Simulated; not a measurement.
# Bands by layer and vacuum level of monolayer Ti2PTe2, part 4 of 4

How far below the vacuum do the levels of monolayer Ti2PTe2 lie, and where along the normal do they sit?

DFT, r2SCAN, plane-wave PAW, default files, scalar-relativistic (the session's first sound run).

So far, work function, upper face (eV): step 3 (relaxation) 5.03.

### Step 4. Layer-resolved bands, DOS and potential (continued)

The intensity has structure finer than the step of the table below, so its rows give means over 0.5 eV, whole bins alone (the curve runs from -14.9 to 1.43 eV). Peaks (eV: height): Ti L-alpha -10.97: 25.5, -3.27: 99.4, -0.97: 99.6; P K-beta -4.58: 98.5, -3.38: 99.7; P K-beta, E along x -3.38: 111; P K-beta, E along y -3.38: 111; P K-beta, E along z -4.58: 132, -3.17: 80.8.

Shapes are the site's partial DOS without matrix elements, which overweights lines from ligand s bands. Intensity against emission energy less the core level's binding energy, zero at the Fermi level; means over each step; values in % of the unpolarised maximum:

```
emission energy less the core level's binding energy (eV)  Ti L-alpha  P K-beta  P K-beta, E along x  P K-beta, E along y  P K-beta, E along z   P L2,3
                                                    -14.5       0.187     0.310                0.309                0.309                0.313   0.0597
                                                    -14.0       0.230     0.361                0.357                0.357                0.366   0.0959
                                                    -13.5       0.303     0.446                0.441                0.441                0.456    0.548
                                                    -13.0       0.471     0.653                0.640                0.640                0.679     4.65
                                                    -12.5        1.04      1.15                 1.04                 1.04                 1.39     10.6
                                                    -12.0        3.11      1.83                 1.57                 1.57                 2.34     18.5
                                                    -11.5        11.3      2.25                 2.06                 2.06                 2.64     55.4
                                                    -11.0        23.5      2.17                 2.07                 2.07                 2.38     85.9
                                                    -10.5        13.3      1.60                 1.58                 1.58                 1.65     21.3
                                                    -10.0        2.56      1.17                 1.19                 1.19                 1.14    0.995
                                                     -9.5       0.896      1.18                 1.21                 1.21                 1.13    0.212
                                                     -9.0       0.670      1.38                 1.43                 1.43                 1.29    0.116
                                                     -8.5       0.644      1.73                 1.80                 1.80                 1.58   0.0754
                                                     -8.0       0.709      2.28                 2.39                 2.39                 2.04   0.0538
                                                     -7.5       0.863      3.22                 3.44                 3.44                 2.76   0.0413
                                                     -7.0        1.18      5.12                 5.64                 5.64                 4.07   0.0343
                                                     -6.5        2.30      10.6                 12.4                 12.4                 6.96   0.0390
                                                     -6.0        7.94      27.8                 34.0                 34.0                 15.5    0.222
                                                     -5.5        19.1      56.9                 65.4                 65.4                 40.0     1.01
                                                     -5.0        29.8      82.7                 80.0                 80.0                 88.1     1.73
                                                     -4.5        40.8      95.7                 81.2                 81.2                  125     1.77
                                                     -4.0        46.5      83.7                 85.4                 85.4                 80.4     1.33
                                                     -3.5        81.4      94.3                  106                  106                 70.7    0.945
                                                     -3.0        88.5      79.7                 82.7                 82.7                 73.6    0.928
                                                     -2.5        82.3      43.4                 39.1                 39.1                 52.0     1.28
                                                     -2.0        82.0      30.2                 23.4                 23.4                 43.6     1.19
                                                     -1.5        85.1      21.1                 15.0                 15.0                 33.3     1.04
                                                     -1.0        97.7      14.1                 11.2                 11.2                 19.9    0.846
                                                     -0.5        86.0      10.2                 10.1                 10.1                 10.1    0.391
                                                      0.0        48.1      5.87                 6.24                 6.24                 4.75    0.154
                                                      0.5        10.1      2.88                 2.88                 2.88                 2.68   0.0212
                                                      1.0        3.05      1.79                 1.74                 1.74                 1.84  0.00682
```

Recipe: projected DOS times atomic cross section and asymmetry factor (linear light, 30° from the polarisation), occupied states only, Fermi edge at 300 K, a Lorentzian width of 0.05 eV growing by 0 eV per eV of binding energy, and a resolution of 0.2 eV. Each atom is damped by exp[−depth/(λ cos θ)], θ = 60° from the normal, λ from the universal curve. Curves are cut 10 eV under the photon energy, above any shell that the free atom's threshold puts out of reach, or at the lower edge of the window: 11.2 eV at 21.2 eV, 14.9 eV at 40.8 eV, 14.9 eV at 150 eV, 14.9 eV at 1486.7 eV and 14.9 eV at 5950 eV. A star in tables and legends marks shells that hold the states left over by the projection (1.3 % of the filled ones), a stand-in for orbitals that the files don't project on. Matrix elements of the solid and inelastic losses aren't modelled, nor non-dipole terms, which matter above 3 keV.

How the area divides among the shells (%):

```
shell  21.2 eV  40.8 eV  150 eV  1486.7 eV  5950 eV
Te 5s      0.3      3.4    10.9       30.6     44.9
Te 5p     59.9     19.4     7.1       48.5     44.8
Ti 4s      0.2      0.7     1.2        2.5      2.3
Ti 3d     33.3     70.9    61.4        3.4      0.2
 P 3s      0.3      2.8     6.0       10.6      7.1
 P 3p      6.0      2.8    13.3        4.3      0.6
```

Regions along c: top from 11.9 to 17.8 Å, middle from 9.4 to 11.9 Å. The top region's edge passes close to a layer, so the weights are only a guide.

States with weight above 0.08 nearest the zero at K of the zone, within the window kept, -6.0 to 2.6 eV (levels that the program groups as degenerate share a row):

```
E (eV)  weight, total  weight, top  weight, middle
 -4.35           1.00         0.36            0.27
 -3.87           1.00         0.47            0.07
 -3.37           2.00         0.88            0.24
 -2.75           1.00         0.27            0.46
 -2.18           2.00         0.85            0.29
  0.96           1.00         0.31            0.37
  1.01           2.00         0.55            0.89
  1.74           2.00         0.64            0.72
  2.01           1.00         0.32            0.37
  2.52           1.00         0.32            0.36
```

States with weight above 0.08 nearest the zero at Γ of the zone, within the window kept, -6.0 to 2.6 eV (levels that the program groups as degenerate share a row):

```
E (eV)  weight, total  weight, top  weight, middle
 -5.47           1.00         0.28            0.43
 -3.14           2.00         0.31            1.38
 -3.01           1.00         0.46            0.08
 -1.25           1.00         0.37            0.26
 -0.85           2.00         0.73            0.53
 -0.12           2.00         0.47            1.07
  0.34           1.00         0.29            0.41
  1.08           2.00         0.69            0.61
  1.39           2.00         0.71            0.57
  2.15           1.00         0.26            0.48
```

States with weight above 0.08 nearest the zero at M of the zone, within the window kept, -6.0 to 2.6 eV (levels that the program groups as degenerate share a row):

```
E (eV)  weight, total  weight, top  weight, middle
 -1.89           1.00         0.43            0.14
 -1.28           1.00         0.43            0.14
 -0.95           1.00         0.31            0.39
 -0.87           1.00         0.43            0.14
  1.41           1.00         0.31            0.38
  1.41           1.00         0.30            0.41
  1.42           1.00         0.32            0.36
  1.90           1.00         0.30            0.40
  1.92           1.00         0.28            0.43
  2.46           1.00         0.31            0.38
```

The largest force component on a free atom is 0.070 eV/Å. The relaxation held a dispersion term that this run leaves out, so the two needn't agree; the term doesn't enter the levels. At the Fermi level the DOS is 2.07 states/eV a cell, and on the broadened curves Ti 3d holds 74 % of the total there.

### Step 5. With spin–orbit coupling

This step: DFT, r2SCAN, plane-wave PAW, default files, with spin-orbit coupling.

Spin–orbit coupling splits and shifts levels of heavy atoms, so the bands are solved again with spinors.

input.yaml

```yaml
crystal:
  lattice:
    - [3.6503588628, -3.0e-10, 0.0]
    - [-1.8251794312, 3.1613035083, 0.0]
    - [0.0, 0.0, 21.269815743]
  atoms:
    - { symbol: Te, position: [0.3333333333, 0.6666666667, 0.6466522337] }
    - { symbol: Ti, position: [0.0, 0.0, 0.5618806496] }
    - { symbol: P, position: [0.6666666667, 0.3333333333, 0.5] }
    - { symbol: Ti, position: [0.3333333333, 0.6666666667, 0.4381193504] }
    - { symbol: Te, position: [0.0, 0.0, 0.3533477663] }
kpoints:
  mp_grid: { grid: [12, 12, 1] }
  band_path:
    path:
      - [0.3333333333333, 0.3333333333333, 0.0]
      - [0.0, 0.0, 0.0]
      - [0.5, 0.0, 0.0]
      - [0.3333333333333, 0.3333333333333, 0.0]
    npoints: 20
scf:
  occupations: { method: fermi_dirac, width: 0.05 }
  n_extra_bands: 16
hamiltonian:
  xc: r2scan
  pseudopotentials: { kind: paw_fr }
output:
  forces: true
  write_potential: true
  volumetric_format: []
  fatbands: true
magnetization:
  noncollinear: true
  spin_orbit: true
```

Launch:

```
dft run input.yaml --threads 4 --pin off --max-ram 12288MiB --backend cpu --events-out ev --progress --plain --runs-dir out
```

Numbers of over 12 decimals in the logs are rounded to 6 here.

What it wrote:

```text
[...]
non-collinear run that drives no moment, with spin-orbit: no starting moment large enough to seed its density (crystal.atoms[].spin), no starting occupations that ask for one, no magnetisation constraint and no magnetic field, so the semilocal B_xc is pinned to zero
Crystal: 5 atoms, lattice volume = 245.451 Å³
Basis set: ecut = 500 eV, 6305 PW (Γ), exchange–correlation on 108×108×640 points (64 copies of the dense FFT grid, shifted against one another)
Bands: 77, of which v1, the nominal top of the filled ones, is band 61 counted from 1 (60 counted from 0)
Symmetry: 12 space group operations + 12 with time reversal
[...]
k-points: 19 of 144
Projection manifold: j_resolved (fully-relativistic pseudo-atomic orbitals)
[...]
SCF iter   1: F=—  HF=-19738.735751 eV  |F-HF|=—  |Δ(HF+E_count)|=         —  Δρ=2.78e-2  dr2=5.38e0  dr2_τ=1.86e-2  dr2_m=0.00e0 (ungated)  ethr=3.10e-3  |M|=0.00e0 ∫|m|=0.00e0 μB  |m|>n=0.0e0 m-floor=0.0e0 τ_xc=0.0e0  β_m=0.30  ⟨swp⟩=7.8  Hψ=7715  notcnv=0  defer=28
[...]
SCF iter  10: F=-19738.105454 eV  HF=-19738.105454 eV  |F-HF|=1.24e-8  |Δ(HF+E_count)|=   6.86e-8  Δρ=2.41e-6  dr2=1.31e-8  dr2_τ=1.11e-10  dr2_m=0.00e0 (ungated)  ethr=1.64e-10  |M|=0.00e0 ∫|m|=0.00e0 μB  |m|>n=0.0e0 m-floor=0.0e0 τ_xc=0.0e0  ⟨swp⟩=18.9  Hψ=13337  notcnv=0
SCF 1 converged in 10 iterations: F = -19738.105454 eV  dr2 = 1.31e-8
[...]
SCF converged after 10 iterations
Magnetization: |M| = 0.0000 μB,  M = (+0.0000, +0.0000, +0.0000) μB
Absolute magnetization: 0.0000 μB (∫|m|)
  site 0: m = (+0.0000, +0.0000, +0.0000) μB, |m| = 0.0000 μB  (R = 1.14 Å)
  site 1: m = (+0.0000, +0.0000, +0.0000) μB, |m| = 0.0000 μB  (R = 1.02 Å)
  site 2: m = (+0.0000, +0.0000, +0.0000) μB, |m| = 0.0000 μB  (R = 1.02 Å)
  site 3: m = (+0.0000, +0.0000, +0.0000) μB, |m| = 0.0000 μB  (R = 1.02 Å)
  site 4: m = (+0.0000, +0.0000, +0.0000) μB, |m| = 0.0000 μB  (R = 1.14 Å)
Free energy (F): -19738.105454 eV
[...]
Internal energy: -19738.088082 eV  (E = F + TS)
E sigma→0 (E₀):  -19738.096768 eV
Entropy (-TS):   -0.017371 eV (-3.474 meV/atom)
Fermi energy:    2.160058 eV
[...]
--- Forces (eV/Å), atoms counted from 1 ---
  atom   1  Te     0.00000000     0.00000000     0.07840844
  atom   2  Ti     0.00000000     0.00000000    -0.00200262
  atom   3  P      0.00000000     0.00000000     0.00000000
  atom   4  Ti    -0.00000000    -0.00000000     0.00200262
  atom   5  Te    -0.00000000    -0.00000000    -0.07840844
  max |Σ_I F_I| component: 1.35e-28 eV/Å
--- Band table (eV; the first three rows and the last of 19) ---
  k-point 0: bands = [... 57 lower, 2.0321, 2.0383, 2.0383, 2.4927, 2.4927, 3.0615, 3.0615, 3.3157, ... 12 higher]
  k-point 1: bands = [... 57 lower, 1.7685, 1.9121, 1.9121, 2.3673, 2.3673, 3.0891, 3.0891, 3.2397, ... 12 higher]
  k-point 2: bands = [... 57 lower, 1.3317, 1.7328, 1.7328, 2.0443, 2.0443, 3.0224, 3.0224, 3.2144, ... 12 higher]
  k-point 18: bands = [... 57 lower, 0.0066, 0.0082, 0.0082, 3.1069, 3.1069, 3.1733, 3.1733, 3.1836, ... 12 higher]
```

The job ended after 3.7 min (4 threads of Arm Neoverse V2, shared host; peak memory 2.8 GiB; 15 min of CPU time).

This step gave:

```
free energy               : -19738.1055 eV
energy at zero smearing   : -19738.0968 eV
smearing term TS          : 0.01737 eV
Fermi energy              : 2.160 eV
work function, upper face : 5.016 eV
work function, lower face : 5.016 eV
```

The electronic bands at the labelled points (eV, zero at the Fermi level; # counts the bands kept):

```
  point    #13    #14    #15    #16    #17    #18   #19   #20
      K  -2.15  -2.15  -2.15  -2.15   0.95   0.95  1.01  1.01
halfway  -1.42  -1.42  -1.25  -1.25   0.30   0.30  0.36  0.36
      Γ  -0.13  -0.13  -0.12  -0.12   0.33   0.33  0.90  0.90
halfway  -1.04  -1.04  -0.56  -0.56  -0.51  -0.51  0.85  0.85
      M  -1.30  -1.30  -0.92  -0.92  -0.84  -0.84  1.41  1.41
halfway  -2.17  -2.17  -1.81  -1.81   0.04   0.04  1.33  1.33
      K  -2.15  -2.15  -2.15  -2.15   0.95   0.95  1.01  1.01
```

The two runs compared:

```
                      quantity  this run  base run  difference
work function, upper face (eV)    5.0156    5.0346     -0.0190
work function, lower face (eV)    5.0156    5.0346     -0.0190
```

Of the bands kept, 2 cross the Fermi level on this path (spinor bands, one electron each).

### Step 6. Spin texture

Spinor states on a small grid round the zone centre. With an inversion centre and no moments every level is a pair of opposite spins, so no net spin is expected.

input.yaml: that of step 5 with these lines changed.

```diff
@@ -15,7 +15,12 @@
     path:
-      - [0.3333333333333, 0.3333333333333, 0.0]
-      - [0.0, 0.0, 0.0]
-      - [0.5, 0.0, 0.0]
-      - [0.3333333333333, 0.3333333333333, 0.0]
-    npoints: 20
+      - [-0.0871459, -0.0318976, 0.0]
+      - [-0.0653594, -0.0427909, 0.0]
+      - [-0.0435729, -0.0536841, 0.0]
+      - [-0.0217865, -0.0645773, 0.0]
+      - [0.0, -0.0754706, 0.0]
+      - [0.0217865, -0.0863638, 0.0]
+      # [... 73 more points ...]
+      - [0.0653594, 0.0427909, 0.0]
+      - [0.0871459, 0.0318976, 0.0]
+    npoints: 1
 scf:
```

What it wrote:

```text
[...]
Crystal: 5 atoms, lattice volume = 245.451 Å³
Basis set: ecut = 500 eV, 6305 PW (Γ), exchange–correlation on 108×108×640 points (64 copies of the dense FFT grid, shifted against one another)
Bands: 77, of which v1, the nominal top of the filled ones, is band 61 counted from 1 (60 counted from 0)
Symmetry: 12 space group operations + 12 with time reversal
[...]
k-points: 19 of 144
Projection manifold: j_resolved (fully-relativistic pseudo-atomic orbitals)
[...]
SCF iter   1: F=—  HF=-19738.735751 eV  |F-HF|=—  |Δ(HF+E_count)|=         —  Δρ=2.78e-2  dr2=5.38e0  dr2_τ=1.86e-2  dr2_m=0.00e0 (ungated)  ethr=3.10e-3  |M|=0.00e0 ∫|m|=0.00e0 μB  |m|>n=0.0e0 m-floor=0.0e0 τ_xc=0.0e0  β_m=0.30  ⟨swp⟩=7.8  Hψ=7715  notcnv=0  defer=28
[...]
SCF iter  10: F=-19738.105454 eV  HF=-19738.105454 eV  |F-HF|=1.24e-8  |Δ(HF+E_count)|=   6.86e-8  Δρ=2.41e-6  dr2=1.31e-8  dr2_τ=1.11e-10  dr2_m=0.00e0 (ungated)  ethr=1.64e-10  |M|=0.00e0 ∫|m|=0.00e0 μB  |m|>n=0.0e0 m-floor=0.0e0 τ_xc=0.0e0  ⟨swp⟩=18.9  Hψ=13337  notcnv=0
SCF 1 converged in 10 iterations: F = -19738.105454 eV  dr2 = 1.31e-8
[...]
SCF converged after 10 iterations
Magnetization: |M| = 0.0000 μB,  M = (+0.0000, +0.0000, +0.0000) μB
Absolute magnetization: 0.0000 μB (∫|m|)
  site 0: m = (+0.0000, +0.0000, +0.0000) μB, |m| = 0.0000 μB  (R = 1.14 Å)
  site 1: m = (+0.0000, +0.0000, +0.0000) μB, |m| = 0.0000 μB  (R = 1.02 Å)
  site 2: m = (+0.0000, +0.0000, +0.0000) μB, |m| = 0.0000 μB  (R = 1.02 Å)
  site 3: m = (+0.0000, +0.0000, +0.0000) μB, |m| = 0.0000 μB  (R = 1.02 Å)
  site 4: m = (+0.0000, +0.0000, +0.0000) μB, |m| = 0.0000 μB  (R = 1.14 Å)
Free energy (F): -19738.105454 eV
[...]
Internal energy: -19738.088082 eV  (E = F + TS)
E sigma→0 (E₀):  -19738.096768 eV
Entropy (-TS):   -0.017371 eV (-3.474 meV/atom)
Fermi energy:    2.160058 eV
[...]
--- Forces (eV/Å), atoms counted from 1 ---
  atom   1  Te     0.00000000     0.00000000     0.07840844
  atom   2  Ti     0.00000000     0.00000000    -0.00200262
  atom   3  P      0.00000000     0.00000000     0.00000000
  atom   4  Ti    -0.00000000    -0.00000000     0.00200262
  atom   5  Te    -0.00000000    -0.00000000    -0.07840844
  max |Σ_I F_I| component: 1.35e-28 eV/Å
--- Band table (eV; the first three rows and the last of 19) ---
  k-point 0: bands = [... 57 lower, 2.0321, 2.0383, 2.0383, 2.4927, 2.4927, 3.0615, 3.0615, 3.3157, ... 12 higher]
  k-point 1: bands = [... 57 lower, 1.7685, 1.9121, 1.9121, 2.3673, 2.3673, 3.0891, 3.0891, 3.2397, ... 12 higher]
  k-point 2: bands = [... 57 lower, 1.3317, 1.7328, 1.7328, 2.0443, 2.0443, 3.0224, 3.0224, 3.2144, ... 12 higher]
  k-point 18: bands = [... 57 lower, 0.0066, 0.0082, 0.0082, 3.1069, 3.1069, 3.1733, 3.1733, 3.1836, ... 12 higher]
```

Wall time 4.4 min (4 threads); peak memory 3.1 GiB.

The spin that the program lists for each member of a degenerate pair is arbitrary, and the pair's sum vanishes, so no texture is drawn.

### Step 7. Summary of results

- work function: 5.03 eV

The Fermi level of monolayer Ti2PTe2 lies 5.03 eV below the vacuum. At 21.2 eV the valence spectrum has its highest listed peaks within 10.8 eV at 1.4 eV (Te 5p), 2.0 eV (Te 5p), 2.2 eV (Te 5p), 3.2 eV (mixed, Te 5p leading) and 4.5 eV (Te 5p). At 1486.7 eV the valence spectrum has its highest listed peaks within 13 eV at 1.9 eV (Te 5p), 2.2 eV (Te 5p), 3.2 eV (Te 5p), 4.5 eV (Te 5p) and 10.8 eV (Te 5s). The shell named is the one with most of the intensity, cross sections included, not always the one with most states there. In the main run, from 1486.7 eV towards hard X-rays the Te 5s share grows by 14 points, as its cross section falls more slowly with photon energy than those of the shells it gains on. With spin-orbit coupling on, the work function stays within 0.02 eV. The structure comes from a computed Materials Project entry, not from a measurement. Small or evenly spaced maxima in the DOS and spectra can be ripples of the k-mesh.

[Logs are printed without paths, hosts, clocks, repeated set-up lines and the standing remarks that a program may print on its own settings, such as how far it seeks lower states.]

[Hosts, paths, dates, database ids (printed as entryN), source tags and the programs' standing remarks are cut or masked in the printed files.]

[Maps of the electrostatic potential energy from the program leave out the sawtooth potential of an applied field or a dipole correction, so their vacuum need not be flat; work functions include it.]
